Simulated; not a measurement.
# Charge state 0 of V_B in BP (F-43m), part 2 of 2

How does the lattice of BP (F-43m) respond to V_B at charge 0, and which states lie at the filling edge? The model is a cell of 54 host atoms with 1 B taken out.

Plane-wave PAW DFT, r2SCAN; relaxation and single points of a defect supercell.

So far: The starting structure; Relaxation, r2SCAN.

## (3) Single point on the relaxed structure

Level of this step: plane-wave PAW DFT, r2SCAN; single point of a neutral defect supercell on the structure relaxed with r2SCAN.

This run also reports how far each state near the gap is spread, and the spin density at the nuclei.

The input, q0_M3.point/input.yaml:

```yaml
crystal:
  checkpoint: "../q0_M3.relax.run"
  host: checkpoint
basis:
  ecutwfc: 500
  xc_grid: 2
hamiltonian:
  xc: r2scan
kpoints:
  mp_grid: { grid: [2, 2, 2], shift: [0.5, 0.5, 0.5] }
magnetization:
  spin_polarized: true
  initial_magnetization: 3
  spin_locking: { lock_magnetization: hard }
scf:
  occupations: { method: fixed }
  max_iter: 80
output:
  forces: true
  eigenvalues: true
  charged_corrections:
    epsilon: 9.31
    static_epsilon: 9.42
    defect_position: [0.666667, 0.333333, 0.666667]
  eigenstates: { localisation: true }
  populations: true
  efg: {}
checkpoint:
  read: "../q0_M3.relax.run"
  write: "../q0_M3.point.run"
  compress: false
  write_wavefunctions: false
  write_every: 100000
```

Launch:

```console
> dft run input.yaml --threads 4 --pin off --max-ram 7536MiB --backend cpu --events-out ev --progress --plain --runs-dir out
```

Numbers of over 12 decimals in the logs are rounded to 6 here.

The log of the run:

```text
[...]
Warning: the atoms were moved onto the symmetric positions of the space group found under crystal.symmetry.tolerance 1.0e-5 (fractional; [...]
[...]
Warning: checkpoint.read: the run can stay near the saved state's solution: 41 site(s) moved relative to the saved geometry (max |Δs| = 5.295e-6 fractional); [...]
crystal.checkpoint: the structure is that of <dir>, a `relax` run, at its step 6: its result, under r2scan at a charge of 0 e; 53 atoms read, 0 with a starting moment; crystal.structure_sha256 for this input is
[...]
Crystal: 53 atoms, lattice volume = 630.197 Å³
Basis set: ecut = 500 eV, 16049 PW (Γ), exchange–correlation on 144×144×144 points (8 copies of the dense FFT grid, shifted against one another)
Bands: 161, of which v1, the nominal top of the filled ones, is band 107 counted from 1 (106 counted from 0)
Symmetry: 6 space group operations
[...]
k-points: 2 of 8 (time reversal used)
[...]
Starting moments: Σ|m| = 3 μB on 53 of 53 sites; this step starts from the density that it was given
[...]
SCF iter   1: F=—  HF=-24589.512018 eV  |F-HF|=—  |Δ(HF+E_count)|=         —  Δρ=1.08e-6 (↑1.08e-6 ↓1.08e-6)  dr2=1.16e-8  dr2_τ=6.24e-9  dr2_m=3.92e-9  M=3.000 μB ∫|m|=3.102 μB  β_m=1.20  ethr=5.83e-8  ⟨swp⟩=5.2  Hψ=4239  notcnv=0  defer=204
eigensolver tolerance schedule: the retry pair's looser diagonalisation over-reported the residual by 10741.68 of it (diagonalisation noise at 0.25 of the residual, at the tolerance the schedule requests for it); [...]
[...]
SCF iter   2: F=—  HF=-24589.511795 eV  |F-HF|=—  |Δ(HF+E_count)|=   2.23e-4  Δρ=5.58e-7 (↑5.37e-7 ↓5.58e-7)  dr2=5.54e-9  dr2_τ=2.89e-11  dr2_m=1.69e-10  M=3.000 μB ∫|m|=3.102 μB  β_m=1.20  ethr=5.43e-12  ⟨swp⟩=14.8  Hψ=5271  notcnv=0  κ⁻¹=1.0e0(r=1)
SCF iter   3: F=-24589.511795 eV  HF=-24589.511795 eV  |F-HF|=1.86e-9  |Δ(HF+E_count)|=   2.00e-9  Δρ=4.04e-7 (↑3.92e-7 ↓4.04e-7)  dr2=3.16e-9  dr2_τ=1.04e-11  dr2_m=1.22e-11  M=3.000 μB ∫|m|=3.102 μB  ethr=2.60e-12  ⟨swp⟩=1.0  Hψ=1133  notcnv=0
SCF 1 converged in 3 iterations: F = -24589.511795 eV  dr2 = 3.16e-9
[...]
this state was not tested for a lower state beside it, because the mixer in use, unlike msr1, does not test its closes by its own steps (another_mixer; see scf.mixing.algorithm and scf.lower_state_search)
SCF converged after 3 iterations
Magnetization: 3.0000 μB (108.0000 up, 105.0000 down)
Absolute magnetization: 3.1038 μB (∫|ρ↑−ρ↓|, with the PAW one-centre terms)
[...]
Per-site moments (μB) at R_I (Å): [(0.000460374, 0.809832), (0.034811, 0.810066), (0.00037442, 0.809850), [... 50 left out ...]
Free energy (F): -24589.511795 eV
[...]
Internal energy: -24589.511795 eV  (E = F + TS)
E sigma→0 (E₀):  -24589.511795 eV
Fermi energy:    9.226598 (↑ 9.380203, ↓ 8.553000) eV
[...]
--- Forces (eV/Å), atoms counted from 1 ---
  atom   1  B     -0.00000620     0.00003656    -0.00000620
  atom   2  P     -0.00005746    -0.00084134    -0.00005746
  [... 19 atoms left out ...]
  atom  22  P      0.00091753     0.00091753     0.00091753
  [... 1 atom left out ...]
  atom  24  P     -0.00048818    -0.00048818     0.00067795
  atom  25  B     -0.00061797     0.00038673     0.00064948
  [... 2 atoms left out ...]
  atom  28  P     -0.00048818     0.00067795    -0.00048818
  atom  29  B     -0.00062711     0.00051768     0.00051768
  [... 5 atoms left out ...]
  atom  35  B     -0.00061797     0.00064948     0.00038673
  [... 1 atom left out ...]
  atom  37  B      0.00038673    -0.00061797     0.00064948
  [... 2 atoms left out ...]
  atom  40  P      0.00067795    -0.00048818    -0.00048818
  atom  41  B      0.00051768    -0.00062711     0.00051768
  [... 3 atoms left out ...]
  atom  45  B      0.00051768     0.00051768    -0.00062711
  [... 8 atoms left out ...]
  max |Σ_I F_I| component: 1.11e-4 eV/Å
--- PAW observables at the nuclei: V_zz in 10²¹ V/m², potentials from the cell's mean, atoms counted from 1 ---
  [... 42 lines on atoms farther from the defect left out ...]
  atom  22  P  V_zz =    +1.609252   η = 0.0000   by run symmetry: allowed
            electrostatic potential = -1495.205462 V   contact ρ = 15993.785935 e/Å³   contact ρ_s (e/Å³): all electrons +3.178752, valence +2.777095
  [... 2 lines on atoms farther from the defect left out ...]
  atom  24  P  V_zz =    +1.883083   η = 0.1743   by run symmetry: allowed
[...]
atom  25  B  V_zz =    +0.124934   η = 0.7446   by run symmetry: allowed
[...]
atom  28  P  V_zz =    +1.883083   η = 0.1743   by run symmetry: allowed
[...]
atom  29  B  V_zz =    +0.199649   η = 0.1883   by run symmetry: allowed
[...]
atom  35  B  V_zz =    +0.124934   η = 0.7446   by run symmetry: allowed
[...]
atom  37  B  V_zz =    +0.124934   η = 0.7446   by run symmetry: allowed
[...]
atom  40  P  V_zz =    +1.883083   η = 0.1743   by run symmetry: allowed
[...]
atom  41  B  V_zz =    +0.199649   η = 0.1883   by run symmetry: allowed
[...]
atom  45  B  V_zz =    +0.199649   η = 0.1883   by run symmetry: allowed
[...]
--- Band table (eV) ---
[...]
[... further k-points left out ...]
--- Löwdin populations: 53 sites ---
  site symbol       q [e]    m [muB]
     0      B      3.6869    -0.0001
     1      P      4.2310     0.0660
  [... 19 atoms left out ...]
    21      P      4.4807     0.5302
  [... 1 atom left out ...]
    23      P      4.4659     0.5554
    24      B      3.6840     0.0179
  [... 2 atoms left out ...]
    27      P      4.4659     0.5554
    28      B      3.6816     0.0228
  [... 5 atoms left out ...]
    34      B      3.6840     0.0179
  [... 1 atom left out ...]
    36      B      3.6840     0.0179
  [... 2 atoms left out ...]
    39      P      4.4659     0.5554
    40      B      3.6816     0.0228
  [... 3 atoms left out ...]
    44      B      3.6816     0.0228
  [... 8 atoms left out ...]
  spilling = 0.008494 (of n_electrons = 213.000000)
```

Wall time 45 s (4 threads of Arm Neoverse V2, shared host); peak memory 2.6 GiB; 2.7 min of CPU time.

States next to the filling edge at the first k-point, on the run's own zero (eigenstates.tsv). The participation number counts the atoms that a state is spread over, of 53; bands count from 0.

| spin | band | energy (eV) | occupation | participation | largest share on | share |
| --- | --- | --- | --- | --- | --- | --- |
| down | 99 | 7.531 | 1.00 | 45.9 | B5 | 0.03 |
| down | 100 | 7.790 | 1.00 | 45.8 | P22 | 0.03 |
| down | 101 | 7.790 | 1.00 | 45.8 | P22 | 0.03 |
| down | 102 | 7.893 | 1.00 | 45.3 | P47 | 0.03 |
| down | 103 | 8.553 | 1.00 | 44.9 | B3 | 0.03 |
| down | 104 | 8.553 | 1.00 | 44.9 | P28 | 0.03 |
| down | 105 | 9.706 | 0.00 | 6.5 | P22 | 0.36 |
| down | 106 | 10.309 | 0.00 | 9.8 | P24 | 0.22 |
| down | 107 | 10.309 | 0.00 | 9.8 | P40 | 0.27 |
| down | 108 | 11.046 | 0.00 | 50.1 | P28 | 0.04 |
| down | 109 | 11.046 | 0.00 | 50.1 | P24 | 0.04 |
| up | 102 | 7.782 | 1.00 | 39.7 | P22 | 0.06 |
| up | 103 | 8.368 | 1.00 | 38.4 | P40 | 0.07 |
| up | 104 | 8.368 | 1.00 | 38.4 | P28 | 0.06 |
| up | 105 | 8.767 | 1.00 | 8.5 | P22 | 0.31 |
| up | 106 | 9.380 | 1.00 | 13.0 | P28 | 0.23 |
| up | 107 | 9.380 | 1.00 | 13.0 | P24 | 0.19 |
| up | 108 | 10.971 | 0.00 | 51.8 | P12 | 0.03 |
| up | 109 | 10.971 | 0.00 | 51.8 | P53 | 0.03 |
| up | 110 | 10.974 | 0.00 | 51.6 | P8 | 0.03 |
| up | 111 | 11.267 | 0.00 | 48.0 | P26 | 0.03 |
| up | 112 | 11.267 | 0.00 | 48.0 | P38 | 0.03 |

Under r2SCAN at the first k-point of a 2×2×2 shifted mesh, the highest filled state is spin up, spread over 13 of 53 atoms, and the lowest empty one, 0.33 eV above it, is spin down, spread over 7 of 53 atoms.

Valence electrons by atom (Löwdin), nearest atoms first, with the excess over far atoms of the same element, which can also hold differences between inequivalent host sites (the log counts sites from 0):

| atom | distance from the centre (Å) | electrons | excess |
| --- | --- | --- | --- |
| P22 | 1.99 | 4.481 | 0.243 |
| P24 | 2.00 | 4.466 | 0.228 |
| P28 | 2.00 | 4.466 | 0.228 |
| P40 | 2.01 | 4.466 | 0.228 |
| B29 | 3.20 | 3.682 | -0.006 |
| B25 | 3.20 | 3.684 | -0.004 |
| B41 | 3.20 | 3.682 | -0.006 |
| B35 | 3.20 | 3.684 | -0.004 |

The largest moments in the atoms' spheres: P24 0.19, P28 0.19, P40 0.19, P22 0.19, P4 0.04, P34 0.04 μB.

Contact couplings A = (2/3) μ0 ge μB gN μN ρs / (2S h), for each element's most abundant magnetic isotope:

| atom | isotope | distance from the centre (Å) | contact spin density (e/Å³) | A (MHz) |
| --- | --- | --- | --- | --- |
| P22 | 31P | 1.99 | 3.18 | 284.4 |
| P24 | 31P | 2.00 | 3.07 | 275.1 |
| P28 | 31P | 2.00 | 3.07 | 275.1 |
| P40 | 31P | 2.01 | 3.07 | 275.1 |
| P2 | 31P | 4.94 | 0.647 | 57.9 |
| P16 | 31P | 4.94 | 0.647 | 57.9 |
| P32 | 31P | 4.94 | 0.647 | 57.9 |
| P4 | 31P | 4.94 | 0.635 | 56.8 |
| P20 | 31P | 4.94 | 0.635 | 56.8 |
| P34 | 31P | 4.94 | 0.635 | 56.8 |

From the caveats of place-levels on the r2SCAN run of this state at a 2×2×2 shifted mesh, each cut to its opening words:

- charge 0 (3 μB): its moments are held at its close (magnetization.spin_locking), by a field of 0.040 eV a Bohr magneton, and its energy and levels are of the state that this [...]
- charge 0 (3 μB): flagged: stability check not made

## (4) Results

```yaml
charge: 0
total_moment: 3.00 μB, locked in the input
energy_over_the_lowest_state_of_this_charge_uncorrected: 0.33 eV
energy_gained_in_the_first_finished_relaxation_of_this_state_as_set_up: 1.25 eV, from the randomly displaced start
largest_displacement_from_the_ideal_sites: 0.04 Å
atoms_nearest_to_the_centre: P 1.99, P 2.00, P 2.00, P 2.01, B 3.20, B 3.20, B 3.20, B 3.20, B 3.20, B 3.20, B 3.20, B 3.21, B 3.21, B 3.21 Å
highest_filled_state_at_the_first_k_point: spin up, spread over 13 of 53 atoms
lowest_empty_state_at_the_first_k_point: 0.33 eV above it, spin down, spread over 7 of 53 atoms
largest_contact_hyperfine_coupling: 284 MHz (31P, P22)
```

What this shows: At charge 0 the cell relaxes by 1.25 eV from its start (a figure that depends in part on that start) in its first finished relaxation; after the last one (r2SCAN) atoms stand up to 0.04 Å from the ideal sites; at the first k-point the highest filled state is spread over 13 of 53 atoms and the lowest empty one lies 0.33 eV above it. place-levels (r2SCAN) holds charge 0 at 1 μB (lowest) and 3 μB (0.33 eV over the lowest), and puts (+1/0) at 0.25 eV and (0/−1) at 0.71 eV above the valence top, with a gap of 1.41 eV. Another run of this charge, with another spin or start, lies 0.33 eV lower under r2SCAN at a 2×2×2 shifted mesh, so this is not the ground state. The energy fell by 1.249 eV from the randomly displaced start; against the sites as typed, P40 ends farthest off, by 0.04 Å, once the mean shift is taken out. Limits: r2SCAN makes the gap too small and tends to spread out bound carriers.

[Logs are printed without paths, hosts, clocks, repeated set-up lines and the standing remarks that a program may print on its own settings, such as how far it seeks lower states.]

[Hosts, paths, dates, database ids (printed as entryN), source tags and the programs' standing remarks are cut or masked in the printed files.]

[A defect's name tells the site on which it was built; relaxed atoms can leave that site.]

[For some hosts the program warned that the k-mesh of the response run may be too coarse for force constants and the static dielectric constant; such warnings are not shown here.]
